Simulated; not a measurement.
**MnB: parallel and opposed starts**

Does MnB prefer parallel or opposed moments?

Method: PBEsol; plane-wave spin-polarised DFT, collinear, default PAW files, self-consistent single point.

In doubt: warnings of the run leave room for a lower electronic state (step 3), so energies may not be the lowest and differences between runs may mislead.

**1. The structure**

The structure is orthorhombic, space group Pnma (No. 62). The conventional cell has a = 5.563 Å, b = 2.977 Å, c = 4.147 Å, α = 90.00°, β = 90.00°, γ = 90.00°. Nearest to Mn lie 7 B at 2.19 to 2.25 Å. B has 2 B at 1.80 Å and 7 Mn at 2.19 to 2.25 Å nearest. Farther neighbours are not listed.

**2. Run 1 (ferro ++++)**

The first start has every moment pointing the same way.

Contents of input.yaml:

```yaml
crystal:
  lattice:
    - [5.563182, 0.0, 0.0]
    - [0.0, 2.97685, 0.0]
    - [0.0, 0.0, 4.147243]
  atoms:
    - { symbol: Mn, position: [0.17588, 0.25, 0.12083], spin: 3.5 }
    - { symbol: Mn, position: [0.32412, 0.75, 0.62083], spin: 3.5 }
    - { symbol: Mn, position: [0.67588, 0.25, 0.37917], spin: 3.5 }
    - { symbol: Mn, position: [0.82412, 0.75, 0.87917], spin: 3.5 }
    - { symbol: B, position: [0.0341, 0.25, 0.6128] }
    - { symbol: B, position: [0.4659, 0.75, 0.1128] }
    - { symbol: B, position: [0.5341, 0.25, 0.8872] }
    - { symbol: B, position: [0.9659, 0.75, 0.3872] }
magnetization:
  spin_polarized: true
kpoints:
  mp_grid: { grid: [6, 12, 8] }
hamiltonian:
  xc: pbesol
scf:
  occupations: { method: fermi_dirac, width: 0.1 }
checkpoint:
  write: ground.run
  compress: false
  write_wavefunctions: false
  write_every: 100000
output:
  write_density: true
  write_potential: true
  elf: true
  volumetric_format: npy
```

Launch:

```
> dft run input.yaml --threads 4 --pin off --max-ram 8192MiB --backend cpu --events-out ev --progress --plain --runs-dir out
```

Numbers of over 12 decimals in the logs are rounded to 6 here.

Output:

```text
Engine: dft, aarch64-unknown-linux-gnu
Pseudopotentials: kind: paw
Pseudopotential: Mn, paw, valence charge 15, recommended cutoff 420 eV (normal), Mn.paw
Pseudopotential: B, paw, valence charge 3, recommended cutoff 420 eV (normal), B.paw
Functional definition: PBEsol
  exchange = pbesol_x
  correlation = pbesol_c
Crystal: 8 atoms, lattice volume = 68.681 Å³
Basis set: ecut = 420 eV, 1351 PW (Γ)
Bands: 52, of which v1, the nominal top of the filled ones, is band 36 counted from 1 (35 counted from 0)
Symmetry: 8 space group operations
Space group: Pnma (ITA 62), of the structure as read, at distance tolerance 4.1e-5 Å
Magnetic group: BNS 62.441 (UNI 539), of the structure as read, at distance tolerance 4.1e-5 Å
k-points: 140 of 576
Non-local potential: Mn, projectors of the file, l = 0: 3, l = 1: 2, l = 2: 3, l = 3: 1
Non-local potential: B, projectors of the file, l = 0: 2, l = 1: 2, l = 2: 1
PAW form: soft (Blöchl's): semilocal exchange-correlation on the pseudo side does not see the compensation charge
PAW frozen core: Mn, regenerated for the run's functional, and the local potential with it (the file was generated under x = pbe(κ = 0.804, μ = 0.219515), c = pbe(β = 0.066725))
PAW frozen core: B, regenerated for the run's functional, and the local potential with it (the file was generated under x = pbe(κ = 0.804, μ = 0.219515), c = pbe(β = 0.066725))
PAW one-centre angular grid: Mn, 590 points (default); XC on 64 Gauss nodes
PAW one-centre angular grid: B, 110 points (default); XC on 64 Gauss nodes
Initial density: superposition of atomic densities (chi_scale 0.1, normalization cell)
Starting moments: Σ|m| = 14 μB on 4 of 8 sites
Initial wavefunctions: pseudopotential atomic-orbital guess
Functional: x = pbesol(κ = 0.804, μ = 0.123457), c = pbesol(β = 0.046)
SCF iter   1: F=—  HF=-16098.665994 eV  |F-HF|=—  |Δ(HF+E_count)|=         —  Δρ=2.41e-1 (↑2.41e-1 ↓8.15e-2)  dr2=2.71e1  dr2_m=1.46e1  M=5.995 μB ∫|m|=6.513 μB  β_m=0.30  ethr=3.10e-3  ⟨swp⟩=6.2  Hψ=51493  notcnv=0  defer=19
Mixer restart at iter 1: flushing history
preconditioner: auto → Kerker (q_TF=auto, 2.750 Å⁻¹)  [metal: Δε(μ)=0.000 eV  Ē_g=8.720 eV  σ=0.100 eV  W_gap=0.00  n_scr=24 (ndim 8)  ℏωp=28.3 eV  f_vac=0.000  D(μ)=7.36/eV (n_scr^D=98)]
spin=Collinear: Kerker preconditioning applied to the charge; magnetization (m = ρ↑ − ρ↓) channel mixes plain (no charge-response kernel on spin).
SCF iter   2: F=—  HF=-16087.496295 eV  |F-HF|=—  |Δ(HF+E_count)|=    1.12e1  Δρ=8.79e-2 (↑8.79e-2 ↓5.27e-2)  dr2=3.52e0  dr2_m=2.78e0  M=7.512 μB ∫|m|=8.191 μB  β_m=0.39  ethr=3.10e-3  ⟨swp⟩=3.0  Hψ=32076  notcnv=0  defer=952
SCF iter   3: F=—  HF=-16087.507017 eV  |F-HF|=—  |Δ(HF+E_count)|=   1.07e-2  Δρ=3.50e-2 (↑1.94e-2 ↓3.50e-2)  dr2=2.92e-1  dr2_m=3.73e-1  M=7.783 μB ∫|m|=8.589 μB  β_m=0.69  ethr=3.10e-3  ⟨swp⟩=2.0  Hψ=19684  notcnv=0  defer=1049
SCF iter   4: F=—  HF=-16089.917468 eV  |F-HF|=—  |Δ(HF+E_count)|=         —  Δρ=6.63e-3 (↑4.98e-3 ↓6.63e-3)  dr2=1.10e-1  dr2_m=3.15e-3  M=7.438 μB ∫|m|=8.283 μB  β_m=0.69  ethr=4.06e-4  ⟨swp⟩=3.0  Hψ=29959  notcnv=0  defer=1049
Mixer restart at iter 4: flushing history
SCF iter   5: F=—  HF=-16089.918719 eV  |F-HF|=—  |Δ(HF+E_count)|=   1.25e-3  Δρ=4.43e-3 (↑3.08e-3 ↓4.43e-3)  dr2=5.13e-2  dr2_m=9.20e-4  M=7.423 μB ∫|m|=8.265 μB  β_m=0.85  ethr=1.53e-4  ⟨swp⟩=2.1  Hψ=18891  notcnv=0  defer=1051
SCF iter   6: F=—  HF=-16089.911141 eV  |F-HF|=—  |Δ(HF+E_count)|=   7.58e-3  Δρ=8.02e-3 (↑8.02e-3 ↓2.02e-3)  dr2=4.36e-2  dr2_m=6.52e-3  M=7.318 μB ∫|m|=8.126 μB  β_m=0.65  ethr=7.13e-5  ⟨swp⟩=2.0  Hψ=23834  notcnv=0  defer=1106
SCF iter   7: F=—  HF=-16089.906426 eV  |F-HF|=—  |Δ(HF+E_count)|=   4.71e-3  Δρ=2.48e-3 (↑2.48e-3 ↓7.06e-4)  dr2=3.94e-3  dr2_m=6.11e-4  M=7.363 μB ∫|m|=8.182 μB  β_m=0.82  ethr=6.06e-5  ⟨swp⟩=2.1  Hψ=21828  notcnv=0  defer=1098
SCF iter   8: F=—  HF=-16089.909130 eV  |F-HF|=—  |Δ(HF+E_count)|=   2.70e-3  Δρ=1.87e-4 (↑1.87e-4 ↓8.33e-5)  dr2=1.72e-5  dr2_m=5.45e-6  M=7.379 μB ∫|m|=8.200 μB  β_m=0.91  ethr=5.48e-6  ⟨swp⟩=2.5  Hψ=23364  notcnv=0  defer=1098
SCF iter   9: F=—  HF=-16089.909145 eV  |F-HF|=—  |Δ(HF+E_count)|=   1.44e-5  Δρ=2.13e-5 (↑1.82e-5 ↓2.13e-5)  dr2=8.07e-7  dr2_m=2.85e-8  M=7.380 μB ∫|m|=8.200 μB  β_m=0.96  ethr=2.39e-8  ⟨swp⟩=2.0  Hψ=25004  notcnv=0  defer=1098
SCF iter  10: F=—  HF=-16089.909145 eV  |F-HF|=—  |Δ(HF+E_count)|=   1.29e-7  Δρ=1.02e-5 (↑1.02e-5 ↓5.09e-6)  dr2=1.51e-7  dr2_m=5.53e-9  M=7.379 μB ∫|m|=8.200 μB  β_m=0.98  ethr=1.12e-9  ⟨swp⟩=2.0  Hψ=19581  notcnv=0  defer=1098
SCF iter  11: F=—  HF=-16089.909145 eV  |F-HF|=—  |Δ(HF+E_count)|=   1.91e-8  Δρ=6.71e-7 (↑6.71e-7 ↓6.09e-7)  dr2=6.76e-10  dr2_m=4.18e-11  M=7.379 μB ∫|m|=8.200 μB  β_m=0.99  ethr=2.10e-10  ⟨swp⟩=2.0  Hψ=19348  notcnv=0  defer=1098
SCF iter  12: F=-16089.909145 eV  HF=-16089.909145 eV  |F-HF|=1.94e-9  |Δ(HF+E_count)|=  8.51e-10  Δρ=9.84e-7 (↑9.84e-7 ↓7.65e-7)  dr2=2.22e-9  dr2_m=1.07e-11  M=7.379 μB ∫|m|=8.200 μB  ethr=1.00e-12  ⟨swp⟩=7.8  Hψ=53873  notcnv=0
SCF 1 converged in 12 iterations: F = -16089.909145 eV  dr2 = 2.22e-9
  greatest PAW one-centre occupation: 1.000 electrons in one spin orbital (limit 2), on the Mn atom at site 3 (counted from 0), in its partial waves of l = 1
SCF converged after 12 iterations
Magnetization: 7.3794 μB (39.6897 up, 32.3103 down)
Absolute magnetization: 8.1996 μB (∫|ρ↑−ρ↓|, with the PAW one-centre terms)
Spin contamination: 0.1255 ħ² per cell (⟨S²⟩ above its minimum at these occupations)
Per-site moments (μB) at R_I (Å): [(1.817076, 0.902331), (1.817076, 0.902331), (1.817076, 0.902331), (1.817076, 0.902331), (-0.062109, 0.741897), (-0.062109, 0.741897), (-0.062109, 0.741897), (-0.062109, 0.741897)]
Free energy (F): -16089.909145 eV
Harris-Foulkes:  -16089.909145 eV  (|F-HF|=1.94e-9)
Internal energy: -16089.768667 eV  (E = F + TS)
E sigma→0 (E₀):  -16089.838906 eV
Entropy (-TS):   -0.140477 eV (-17.560 meV/atom)
Fermi energy:    17.005260 eV
--- Per-component energies (eV) ---
  E_band       = -709.436541
  E_kinetic    = 1427.144147
  E_local      = -7413.233840  (includes V_loc(G=0)·N_el)
  E_nonlocal   = 1005.952884
  E_hartree    = 3103.221013
  E_xc         = -587.937422
  E_vxc        = -744.113353  (∫ρ·V_xc dr)
  E_paw        = -5377.150200  (= ΣΔE_a)
  E_vpaw       = -1191.623503  (= ΣTr[D̂ρ^β])
  E_aug_tail   = -0.000053  (compensation charges beyond the density's cutoff)
  E_ewald      = -8248.502641
  E_core_change = 0.737445  (= ΣΔE_core)
  E_smearing   = -0.140477  (= −TS)
  E_closure    = 0.000000  (closes the sum)
  Σ components = -16089.909145   (vs F -16089.909145, Δ=0.00e0)
--- Band table (eV; the first three rows and the last of 280) ---
  k-point 0 ↑: bands = [... 32 lower, 15.3446, 15.3935, 15.4859, 15.8138, 16.0336, 16.0339, 16.4904, 17.1700, ... 12 higher]
  k-point 1 ↑: bands = [... 32 lower, 15.4242, 15.6407, 15.6494, 15.8299, 15.8547, 16.1248, 16.4965, 16.8513, ... 12 higher]
  k-point 2 ↑: bands = [... 32 lower, 15.5587, 15.7764, 15.8190, 15.9606, 15.9932, 16.1206, 16.5154, 16.6836, ... 12 higher]
  k-point 139 ↓: bands = [... 32 lower, 17.9279, 17.9279, 17.9279, 17.9279, 18.6538, 18.6538, 18.6538, 18.6538, ... 12 higher]
```

Elapsed: 27 s, on 4 threads of Arm Neoverse V1, shared host; peak memory 0.97 GiB; 1.7 min of CPU time.

In the SCF lines HF is the Harris–Foulkes energy and dr2 the Hartree energy of the density residual, in eV; the loop may stop once dr2 is under the threshold and the program's other checks hold. Hψ counts applications of the Hamiltonian.

Site moment by atom:

| atom | site moment (μB) |
| --- | --- |
| Mn1 | 1.82 |
| Mn2 | 1.82 |
| Mn3 | 1.82 |
| Mn4 | 1.82 |
| B5 | -0.06 |
| B6 | -0.06 |
| B7 | -0.06 |
| B8 | -0.06 |

The run ends ferromagnetic, with moments up to 1.82 μB.

Spin density in the ac plane at fractional y = 0.250, with atoms of Mn and B within 0.2 Å of it.

Values in e/Å³, 11 rows by 15 columns, each cell a mean:
```
0.0 0.1 0.2 0.2 0.1 0.0 0.0 0.0 0.0 0.0 0.0 0.0 0.0 0.0 0.0
0.0 0.0 0.0 0.0 0.0 0.0 0.0 0.0 0.0 0.0 0.0 0.0 0.0 0.0 0.0
0.0 0.0 0.0 0.0 0.0 0.0 0.0 0.0 0.0 0.0 0.0 0.0 0.0 0.0 0.0
0.0 0.0 0.0 0.0 0.0 0.0 0.0 0.0 0.0 0.0 0.0 0.0 0.0 0.0 0.0
0.0 0.0 0.0 0.0 0.0 0.0 0.0 0.0 0.1 0.2 0.3 0.1 0.0 0.0 0.0
0.0 0.0 0.0 0.0 0.0 0.0 0.0 0.0 0.2 1.0 1.5 0.7 0.2 0.0 0.0
0.0 0.0 0.0 0.0 0.0 0.0 0.0 0.0 0.4 1.9 3.2 1.5 0.3 0.0 0.0
0.0 0.1 0.3 0.3 0.1 0.0 0.0 0.0 0.2 1.1 1.8 0.9 0.2 0.0 0.0
0.1 0.6 1.6 1.5 0.5 0.1 0.0 0.0 0.1 0.2 0.3 0.2 0.1 0.0 0.0
0.1 1.0 3.0 2.6 0.7 0.1 0.0 0.0 0.0 0.0 0.0 0.0 0.0 0.0 0.0
0.1 0.5 1.3 1.1 0.4 0.1 0.0 0.0 0.0 0.0 0.0 0.0 0.0 0.0 0.0
```
Columns run along a (5.6 Å), rows up along c (4.1 Å). Atoms in or near the plane, at fractional coordinates: Mn at (0.18, 0.12), Mn at (0.68, 0.38), B at (0.03, 0.61), B at (0.53, 0.89).

Valence density in the ac plane at fractional y = 0.250, with atoms of Mn and B within 0.2 Å of it. It is the smooth field of the valence electrons, not physical close to the nuclei.

Ten steps, logarithmic in the rise over the least value, from '_' (0 e/Å³) to '@' (22 e/Å³), each cell a mean:
```
..::----....::::..::..________
........__..::::..::..______..
::::..______..::::::..____..::
..::::..______........____..::
..::::..________..--==--....::
::::..__________--##%%**--..::
........________++%%@@%%==....
..--====::______==##%%##--____
::**%%%%++..____..====--..____
::##@@@@**::..........________
..++%%##++::..::::::..________
```
Columns run along a (5.6 Å), rows up along c (4.1 Å). Atoms in or near the plane, at fractional coordinates: Mn at (0.18, 0.12), Mn at (0.68, 0.38), B at (0.03, 0.61), B at (0.53, 0.89).

ELF in the ac plane at fractional y = 0.250, with atoms of Mn and B within 0.2 Å of it. It is the smooth field of the valence electrons, not physical close to the nuclei.

Ten even steps from '0' (0.05) to '9' (0.86), each cell a mean:
```
322214510464234
753235610464246
567534666764357
016533576422364
016632342222254
456533312675245
543222213897224
223311212686212
148741221232122
169951355322221
147732554664332
```
Columns run along a (5.6 Å), rows up along c (4.1 Å). Atoms in or near the plane, at fractional coordinates: Mn at (0.18, 0.12), Mn at (0.68, 0.38), B at (0.03, 0.61), B at (0.53, 0.89).

**3. Order 2, typed as antiferro +−+−**

Opposed moments come next; the k mesh has the same density, so that energies compare.

input.yaml, the sections that differ from step 2:

```yaml
crystal:
  lattice:
    - [5.563182, 0.0, 0.0]
    - [0.0, 2.97685, 0.0]
    - [0.0, 0.0, 4.147243]
  atoms:
    - { symbol: Mn, position: [0.17588, 0.25, 0.12083], spin: 3.5 }
    - { symbol: Mn, position: [0.32412, 0.75, 0.62083], spin: -3.5 }
    - { symbol: Mn, position: [0.67588, 0.25, 0.37917], spin: 3.5 }
    - { symbol: Mn, position: [0.82412, 0.75, 0.87917], spin: -3.5 }
    - { symbol: B, position: [0.0341, 0.25, 0.6128] }
    - { symbol: B, position: [0.4659, 0.75, 0.1128] }
    - { symbol: B, position: [0.5341, 0.25, 0.8872] }
    - { symbol: B, position: [0.9659, 0.75, 0.3872] }
# magnetization, kpoints, hamiltonian, scf, checkpoint: as in step 2
# output: removed
```

Output:

```text
[...]
Crystal: 8 atoms, lattice volume = 68.681 Å³
Basis set: ecut = 420 eV, 1351 PW (Γ)
Bands: 52, of which v1, the nominal top of the filled ones, is band 36 counted from 1 (35 counted from 0)
Symmetry: 4 space group operations
[...]
k-points: 140 of 576 (time reversal used)
[...]
Starting moments: Σ|m| = 14 μB on 4 of 8 sites
Starting magnetic order: antiferromagnet; an inversion exchanges its spin sublattices: spin-degenerate at every k-point
[...]
SCF iter   1: F=—  HF=-16099.671362 eV  |F-HF|=—  |Δ(HF+E_count)|=         —  Δρ=2.03e-1 (↑2.03e-1 ↓2.03e-1)  dr2=2.89e1  dr2_m=1.98e1  M=0.000 μB ∫|m|=5.377 μB  β_m=0.30  ethr=3.10e-3  ⟨swp⟩=5.7  Hψ=52195  notcnv=0  defer=144
[...]
SCF iter  29: F=-16089.256896 eV  HF=-16089.256896 eV  |F-HF|=1.05e-8  |Δ(HF+E_count)|=   4.97e-9  Δρ=2.02e-6 (↑2.02e-6 ↓1.50e-6)  dr2=1.03e-8  dr2_m=3.44e-10  M=-0.000 μB ∫|m|=6.136 μB  ethr=8.09e-11  ⟨swp⟩=1.1  Hψ=36325  notcnv=0
SCF 1 converged in 29 iterations: F = -16089.256896 eV  dr2 = 1.03e-8
[...]
Following the negative reading down, search 1: the free energy F (with its fill's electron-count term) along its direction. At the converged state itself: F - F(close) = -7.991e-9 eV
  point 1 (+, 4.0e-4 eV away): F - F(close) = -2.593e-6 eV
  point 2 (+, 1.6e-3 eV away): F - F(close) = -1.009e-5 eV
  point 3 (+, 6.4e-3 eV away): F - F(close) = -3.976e-5 eV
  point 4 (+, 2.6e-2 eV away): F - F(close) = -1.576e-4 eV
  point 5 (+, 1.0e-1 eV away): F - F(close) = -6.224e-4 eV
  point 6 (+, 4.1e-1 eV away): F - F(close) = -2.414e-3 eV
  point 7 (+, 1.6e0 eV away): F - F(close) = -8.739e-3 eV
  point 8 (+, 6.6e0 eV away): F - F(close) = -2.857e-2 eV
  point 9 (+, 2.6e1 eV away): F - F(close) = -7.614e-2 eV
  point 10 (-, 1.6e0 eV away): F - F(close) = -9.911e-3 eV
  point 11 (-, 6.6e0 eV away): F - F(close) = -3.544e-2 eV
  point 12 (-, 2.6e1 eV away): F - F(close) = -1.023e-1 eV
[...]
Starting moments: Σ|m| = 14 μB on 4 of 8 sites; this step starts from the density that it was given
[...]
iter 1 solved again at ethr=9.67e-4 eV; its pass at ethr=3.10e-3 eV (dr2=6.97e-1 eV) is discarded
[...]
SCF iter  13: F=-16089.909145 eV  HF=-16089.909145 eV  |F-HF|=1.42e-8  |Δ(HF+E_count)|=  1.86e-10  Δρ=2.28e-6 (↑2.07e-6 ↓2.28e-6)  dr2=1.52e-8  dr2_m=2.57e-11  M=7.379 μB ∫|m|=8.200 μB  ethr=7.50e-12  ⟨swp⟩=6.1  Hψ=48943  notcnv=0
SCF 2 converged in 13 iterations: F = -16089.909145 eV  dr2 = 1.52e-8
[...]
The result is that of the SCF that stage 1 started: 0.65 eV lower in free energy than the state whose close was followed first; 29 iterations were spent on what was left
WARN: the starting moments were not kept: 2 of 4 ended reversed and 2 kept their direction, counting a site from 0.1 μB. The largest reversed, site 3 (counted from 0, in the order of the report's site_moments_mub), started with -3.5 μB and closes at +1.8e0 μB in its sphere. The starting moments cancel, and the net magnetisation is 7.4e0 μB in size, over 0.1 of its absolute magnetisation of 8.1e0 μB. The SCF closed on [...]
SCF converged after 13 iterations
Magnetization: 7.3794 μB (39.6897 up, 32.3103 down)
Absolute magnetization: 8.1996 μB (∫|ρ↑−ρ↓|, with the PAW one-centre terms)
[...]
Per-site moments (μB) at R_I (Å): [(1.817071, 0.902331), (1.817078, 0.902331), (1.817071, 0.902331), (1.817078, 0.902331), (-0.062109, 0.741897), (-0.062109, 0.741897), (-0.062109, 0.741897), (-0.062109, 0.741897)]
Free energy (F): -16089.909145 eV
[...]
Internal energy: -16089.768667 eV  (E = F + TS)
E sigma→0 (E₀):  -16089.838906 eV
Entropy (-TS):   -0.140478 eV (-17.560 meV/atom)
Fermi energy:    17.005273 eV
[...]
--- Band table (eV; the first three rows and the last of 280) ---
  k-point 0 ↑: bands = [... 32 lower, 15.3446, 15.3936, 15.4859, 15.8138, 16.0336, 16.0339, 16.4904, 17.1700, ... 12 higher]
  k-point 1 ↑: bands = [... 32 lower, 15.4242, 15.6407, 15.6494, 15.8299, 15.8547, 16.1248, 16.4965, 16.8513, ... 12 higher]
  k-point 2 ↑: bands = [... 32 lower, 15.5587, 15.7765, 15.8190, 15.9606, 15.9932, 16.1206, 16.5154, 16.6836, ... 12 higher]
  k-point 139 ↓: bands = [... 32 lower, 17.9279, 17.9279, 17.9279, 17.9279, 18.6538, 18.6538, 18.6538, 18.6538, ... 12 higher]
```

It took 4.4 min on 4 threads; peak memory 1.2 GiB; 17 min of CPU time.

Site moment by atom:

| atom | site moment (μB) |
| --- | --- |
| Mn1 | 1.82 |
| Mn2 | 1.82 |
| Mn3 | 1.82 |
| Mn4 | 1.82 |
| B5 | -0.06 |
| B6 | -0.06 |
| B7 | -0.06 |
| B8 | -0.06 |

The run ends ferromagnetic, with moments up to 1.82 μB; some typed moments turned over.

(Continued in part 2 of 2.)

[Logs and program files are shortened in this print: banners, set-up blocks, solver, clock and traceback lines can be left out without a mark of their own.]

[Logs are printed without paths, hosts, clocks, repeated set-up lines and the standing remarks that a program may print on its own settings, such as how far it seeks lower states.]

[Hosts, paths, dates, database ids (printed as entryN), source tags and the programs' standing remarks are cut or masked in the printed files.]

[Where a cell is said to come from a database of computed structures, the database is the Materials Project.]
